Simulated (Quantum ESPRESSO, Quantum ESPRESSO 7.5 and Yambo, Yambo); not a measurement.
**Quasiparticle gap of GaP (P6_3mc) in Yambo**

Wanted: ground state, empty states, screening and self-energy for GaP (P6_3mc).

Program: Quantum ESPRESSO 7.5 and Yambo 5.3.0. Level of theory: LDA and many-body steps on it, plane waves. Results are calculated unless marked as measured.

Report form: the programs' logs are mostly left out.

## Step 1: The starting structure

It takes space group P6_3mc (No. 186, hexagonal). The conventional cell has a = 3.842 Å, b = 3.842 Å, c = 6.333 Å, α = 90.00°, β = 90.00°, γ = 120.00°. Nearest to Ga lie 4 P at 2.36 to 2.37 Å. P has 4 Ga at 2.36 to 2.37 Å nearest. Farther neighbours are not listed.

The cell and positions are those that the Materials Project relaxed with its own functionals (PBE, PBE+U or r2SCAN), kept fixed. This is not the form that GaP usually takes at ambient conditions.

## Step 2: Ground state

This step: Quantum ESPRESSO 7.5; DFT, LDA, plane waves, norm-conserving pseudopotentials.

The ground-state density comes first.

The input, pw.in:

```
&control
  calculation = 'scf'
  prefix = 'x'
  outdir = 'o'
  pseudo_dir = 'pseudo'
/
&system
  ibrav = 0
  nat = 4
  ntyp = 2
  ecutwfc = 104.0
  nbnd = 32
  force_symmorphic = .true.
/
&electrons
  conv_thr = 1e-10
  electron_maxstep = 80
  mixing_beta = 0.5
/
ATOMIC_SPECIES
  Ga 69.723 Ga.upf
  P 30.974 P.upf
CELL_PARAMETERS angstrom
  3.8417188846 -0.0000000000 0.0000000000
  -1.9208594423 3.3270261483 0.0000000000
  0.0000000000 0.0000000000 6.3329327300
ATOMIC_POSITIONS crystal
  Ga 0.6666666667 0.3333333333 0.5000544900
  Ga 0.3333333333 0.6666666667 0.0000544900
  P 0.6666666667 0.3333333333 0.8739455100
  P 0.3333333333 0.6666666667 0.3739455100
K_POINTS automatic
  6 6 4 0 0 0
```

Launch:

```
> OMP_NUM_THREADS=1 mpirun -n 4 pw.x -nk 4 -in pw.in > pw.out
```

It took 36 s on 4 MPI ranks of Arm Neoverse V1, shared host; peak memory 0.54 GiB; 2.4 min of CPU time.

This step gave:

| Item | Value |
| --- | --- |
| total energy | -13874.6097 eV |
| gap | 1.194 eV |
| k of the valence top | 0, 0, 0 |
| k of the conduction bottom | 0, 0, 0 |
| least direct gap | 1.194 eV |

The gap is direct, at Γ.

## Step 3: Bands along the symmetry lines

Levels along a band path, at the cheap level, show where the edges lie and whether the meshes to come will hold them.

The input, pw.in:

```
&control
  calculation = 'bands'
  prefix = 'x'
  outdir = 'o'
  pseudo_dir = 'pseudo'
/
&system
  ibrav = 0
  nat = 4
  ntyp = 2
  ecutwfc = 104.0
  nbnd = 32
  force_symmorphic = .true.
/
&electrons
  conv_thr = 1e-9
  electron_maxstep = 80
  diago_full_acc = .true.
  diago_thr_init = 5e-6
/
ATOMIC_SPECIES
  Ga 69.723 Ga.upf
  P 30.974 P.upf
CELL_PARAMETERS angstrom
  3.8417188846 -0.0000000000 0.0000000000
  -1.9208594423 3.3270261483 0.0000000000
  0.0000000000 0.0000000000 6.3329327300
ATOMIC_POSITIONS crystal
  Ga 0.6666666667 0.3333333333 0.5000544900
  Ga 0.3333333333 0.6666666667 0.0000544900
  P 0.6666666667 0.3333333333 0.8739455100
  P 0.3333333333 0.6666666667 0.3739455100
K_POINTS crystal
  75
  0.00000000 0.00000000 0.00000000 1
  0.06250000 0.00000000 0.00000000 1
  0.12500000 0.00000000 0.00000000 1
  0.18750000 0.00000000 0.00000000 1
  0.25000000 0.00000000 0.00000000 1
  0.31250000 0.00000000 0.00000000 1
  0.37500000 0.00000000 0.00000000 1
  0.43750000 0.00000000 0.00000000 1
  0.50000000 0.00000000 0.00000000 1
  0.47916667 0.04166667 0.00000000 1
  0.45833333 0.08333333 0.00000000 1
  0.43750000 0.12500000 0.00000000 1
  0.41666666 0.16666666 0.00000000 1
  0.39583333 0.20833333 0.00000000 1
  0.37500000 0.25000000 0.00000000 1
  0.35416666 0.29166666 0.00000000 1
  0.33333333 0.33333333 0.00000000 1
  0.29166666 0.29166666 0.00000000 1
  0.25000000 0.25000000 0.00000000 1
  0.20833333 0.20833333 0.00000000 1
  0.16666666 0.16666666 0.00000000 1
  0.12500000 0.12500000 0.00000000 1
  0.08333333 0.08333333 0.00000000 1
  0.04166667 0.04166667 0.00000000 1
  0.00000000 0.00000000 0.00000000 1
  0.00000000 0.00000000 0.06250000 1
  0.00000000 0.00000000 0.12500000 1
  0.00000000 0.00000000 0.18750000 1
  0.00000000 0.00000000 0.25000000 1
  0.00000000 0.00000000 0.31250000 1
  0.00000000 0.00000000 0.37500000 1
  0.00000000 0.00000000 0.43750000 1
  0.00000000 0.00000000 0.50000000 1
  0.06250000 0.00000000 0.50000000 1
  0.12500000 0.00000000 0.50000000 1
  0.18750000 0.00000000 0.50000000 1
  0.25000000 0.00000000 0.50000000 1
  0.31250000 0.00000000 0.50000000 1
  0.37500000 0.00000000 0.50000000 1
  0.43750000 0.00000000 0.50000000 1
  0.50000000 0.00000000 0.50000000 1
  0.47916667 0.04166667 0.50000000 1
  0.45833333 0.08333333 0.50000000 1
  0.43750000 0.12500000 0.50000000 1
  0.41666666 0.16666666 0.50000000 1
  0.39583333 0.20833333 0.50000000 1
  0.37500000 0.25000000 0.50000000 1
  0.35416666 0.29166666 0.50000000 1
  0.33333333 0.33333333 0.50000000 1
  0.29166666 0.29166666 0.50000000 1
  0.25000000 0.25000000 0.50000000 1
  0.20833333 0.20833333 0.50000000 1
  0.16666666 0.16666666 0.50000000 1
  0.12500000 0.12500000 0.50000000 1
  0.08333333 0.08333333 0.50000000 1
  0.04166667 0.04166667 0.50000000 1
  0.00000000 0.00000000 0.50000000 1
  0.50000000 0.00000000 0.50000000 1
  0.50000000 0.00000000 0.43750000 1
  0.50000000 0.00000000 0.37500000 1
  0.50000000 0.00000000 0.31250000 1
  0.50000000 0.00000000 0.25000000 1
  0.50000000 0.00000000 0.18750000 1
  0.50000000 0.00000000 0.12500000 1
  0.50000000 0.00000000 0.06250000 1
  0.50000000 0.00000000 0.00000000 1
  0.33333333 0.33333333 0.50000000 1
  0.33333333 0.33333333 0.43750000 1
  0.33333333 0.33333333 0.37500000 1
  0.33333333 0.33333333 0.31250000 1
  0.33333333 0.33333333 0.25000000 1
  0.33333333 0.33333333 0.18750000 1
  0.33333333 0.33333333 0.12500000 1
  0.33333333 0.33333333 0.06250000 1
  0.33333333 0.33333333 0.00000000 1
```

Elapsed: 24 s, on 4 MPI ranks; peak memory 0.39 GiB; 98 s of CPU time.

This step gave:

| Quantity | Value |
| --- | --- |
| gap | 1.194 eV |
| k of the valence top | 0, 0, 0 |
| k of the conduction bottom | 0, 0, 0 |
| least direct gap | 1.194 eV |

The gap is 1.194 eV, as in the run before at this level.

The electronic bands at the labelled points (eV, zero at the top of the highest filled band):

| point | band 23 | band 24 | band 25 | band 26 | band 27 | band 28 | band 29 | band 30 |
| --- | --- | --- | --- | --- | --- | --- | --- | --- |
| Γ | -1.26 | -0.19 | 0.00 | 0.00 | 1.19 | 1.61 | 3.55 | 3.55 |
| halfway | -3.21 | -2.16 | -1.07 | -0.68 | 1.87 | 2.90 | 4.19 | 4.50 |
| M | -4.25 | -2.77 | -2.52 | -1.22 | 1.37 | 2.72 | 3.68 | 4.54 |
| halfway | -4.29 | -3.50 | -2.64 | -2.21 | 2.67 | 3.06 | 4.02 | 5.33 |
| K | -4.75 | -3.16 | -3.16 | -2.91 | 2.06 | 4.88 | 4.88 | 6.67 |
| halfway | -3.69 | -2.88 | -1.31 | -1.22 | 3.14 | 3.17 | 3.90 | 4.10 |
| Γ | -1.26 | -0.19 | 0.00 | 0.00 | 1.19 | 1.61 | 3.55 | 3.55 |
| halfway | -1.11 | -1.11 | -0.23 | -0.23 | 1.40 | 2.52 | 3.76 | 3.76 |
| A | -0.71 | -0.71 | -0.71 | -0.71 | 1.97 | 1.97 | 4.33 | 4.33 |
| halfway | -2.49 | -2.49 | -1.54 | -1.54 | 2.30 | 2.30 | 4.29 | 4.29 |
| L | -2.21 | -2.21 | -2.13 | -2.13 | 1.53 | 1.53 | 2.92 | 2.92 |
| halfway | -3.31 | -3.31 | -1.89 | -1.89 | 2.16 | 2.16 | 3.98 | 3.98 |
| H | -4.02 | -4.02 | -1.76 | -1.76 | 2.34 | 2.34 | 4.67 | 4.67 |
| halfway | -2.42 | -2.42 | -2.22 | -2.22 | 3.06 | 3.06 | 4.26 | 4.26 |
| A | -0.71 | -0.71 | -0.71 | -0.71 | 1.97 | 1.97 | 4.33 | 4.33 |
| jump to L | -2.21 | -2.21 | -2.13 | -2.13 | 1.53 | 1.53 | 2.92 | 2.92 |
| halfway | -3.53 | -2.60 | -2.01 | -1.53 | 1.55 | 1.63 | 3.66 | 4.28 |
| M | -4.25 | -2.77 | -2.52 | -1.22 | 1.37 | 2.72 | 3.68 | 4.54 |
| jump to H | -4.02 | -4.02 | -1.76 | -1.76 | 2.34 | 2.34 | 4.67 | 4.67 |
| halfway | -4.55 | -3.31 | -2.51 | -2.51 | 2.85 | 3.52 | 3.52 | 6.23 |
| K | -4.75 | -3.16 | -3.16 | -2.91 | 2.06 | 4.88 | 4.88 | 6.67 |

## Step 4: Empty states on the mesh, 6×6×4 mesh, 81 bands

The sums over transitions need many empty states on a uniform mesh; this step solves for them.

The input, pw.in:

```
&control
  calculation = 'nscf'
  prefix = 'x'
  outdir = 'o'
  pseudo_dir = 'pseudo'
/
&system
  ibrav = 0
  nat = 4
  ntyp = 2
  ecutwfc = 104.0
  nbnd = 81
  force_symmorphic = .true.
/
&electrons
  conv_thr = 1e-9
  electron_maxstep = 80
  diago_full_acc = .true.
  diago_thr_init = 5e-6
/
ATOMIC_SPECIES
  Ga 69.723 Ga.upf
  P 30.974 P.upf
CELL_PARAMETERS angstrom
  3.8417188846 -0.0000000000 0.0000000000
  -1.9208594423 3.3270261483 0.0000000000
  0.0000000000 0.0000000000 6.3329327300
ATOMIC_POSITIONS crystal
  Ga 0.6666666667 0.3333333333 0.5000544900
  Ga 0.3333333333 0.6666666667 0.0000544900
  P 0.6666666667 0.3333333333 0.8739455100
  P 0.3333333333 0.6666666667 0.3739455100
K_POINTS automatic
  6 6 4 0 0 0
```

Elapsed: 32 s, on 4 MPI ranks; peak memory 0.54 GiB.

Numbers from this step:

```
gap                                                           : 1.194 eV
k of the valence top                                          : 0, 0, 0
k of the conduction bottom                                    : 0, 0, 0
least direct gap                                              : 1.194 eV
k points computed                                             : 24
lowest point of the top converged band, above the valence top : 36.08 eV
```

On this mesh the gap is 1.194 eV.

## Step 5: Conversion and set-up

This step: Yambo 5.3.0; conversion and set-up on LDA, plane waves, norm-conserving pseudopotentials.

The states are converted to the many-body program's format and the q mesh is built.

Launch:

```
> (cd o/x.save; p2y > p2y.log; mv SAVE ../..); yambo > setup.log
```

## Step 6: Screening and self-energy, 6×6×4 mesh, 81 bands, screening to 88.4 eV

Now the one-shot GW correction: screening in the RPA, then the self-energy of the levels asked for.

This step: G0W0 on LDA, plane waves, norm-conserving pseudopotentials.

The input, gw1.in:

```
HF_and_locXC
gw0
dyson
ppa
em1d
rim_cut
RandQpts= 1000000
RandGvec= 1 RL
EXXRLvcs= 104 Ry
VXCRLvcs= 416 Ry
Chimod= "HARTREE"
% BndsRnXp
 1 | 81 |
%
NGsBlkXp= 6.5 Ry
% LongDrXp
 1 | 1 | 1 |
%
% GbndRnge
 1 | 81 |
%
DysSolver= "n"
ExtendOut
PPAPntXp= 27.21138 eV
% QPkrange
 1 | 1 | 25 | 28 |
%
```

Launch:

```
> OMP_NUM_THREADS=1 mpirun -n 4 yambo -F gw1.in -J gw1 -C gw1 > gw1.log
```

This step gave:

```yaml
g0w0_gap_on_the_points_computed: 2.224 eV
starting_gap_on_the_mesh: 1.194 eV
k_of_the_valence_top: 0, 0, 0
k_of_the_conduction_bottom: 0, 0, 0
least_direct_g0w0_gap_on_the_computed_points: 2.224 eV
z_at_the_valence_top: 0.7823
z_at_the_conduction_bottom: 0.7974
```

The gap on the mesh goes from 1.19 eV to 2.22 eV, a correction of +1.03 eV.

Limits: finite bands, cutoff and mesh; no spin-orbit coupling. v1 is the top filled band, c1 the lowest empty one. Levels before and after the correction, in eV, zero at the valence-band top of each column:

|  | conduction bottom | valence top |
| --- | --- | --- |
| Kohn-Sham | 1.19 | 0.00 |
| G0W0 | 2.22 | 0.00 |

|  | level | energy (eV) |
| --- | --- | --- |
| Kohn-Sham | Γ v2-v1 | 0.000 |
| Kohn-Sham | Γ c1 | 1.194 |
| Kohn-Sham | Γ c2 | 1.613 |
| G0W0 | Γ v2-v1 | 0.000 |
| G0W0 | Γ c1 | 2.224 |
| G0W0 | Γ c2 | 2.769 |

## Step 7: Where the time went

Times are wall times on the hardware named with each run, good to a factor of about two.

| step | time | memory (GiB) |
| --- | --- | --- |
| ground state | 36 s | 0.54 |
| bands along the symmetry lines | 24 s | 0.39 |
| empty states on the mesh | 32 s | 0.54 |

## Step 8: Outcome

| Property | Result |
| --- | --- |
| LDA gap | 1.19 eV, direct |
| G0W0 gap on the mesh | 2.22 eV |
| GW settings | 6×6×4 mesh, 81 bands, screening to 88.4 eV, Godby-Needs plasmon pole |
| known limits | not at the basis limit; no spin-orbit coupling |

In words: G0W0 moves the gap on the mesh from 1.19 eV to 2.22 eV (+1.03 eV), with Z of 0.78 and 0.80 at the edges. Only 1 of the mesh's irreducible points was corrected, so a valley elsewhere could overtake. The dearest step here is «screening and self-energy». Bands and cutoff are finite, so the gap is not at the basis limit. The miss can reach some tenths of an eV and take either sign; the mesh is an error of its own. In the G0W0 run levels were corrected at 1 k point alone, so a gap called «on the mesh» is the least over those, and an edge elsewhere would be missed. The many-body steps are scalar-relativistic: spin-orbit coupling is not in them.

[Paths, hosts, dates, memory and timing lines, banners, echoed tables and standing remarks are left out of the program output.]

[Logs are printed without paths, hosts, clocks, repeated set-up lines and the standing remarks that a program may print on its own settings, such as how far it seeks lower states.]

[Runs of the session that timed out or met a known fault of the program may be left out.]

[Hosts, paths, dates, database ids (printed as entryN), source tags and the programs' standing remarks are cut or masked in the printed files.]
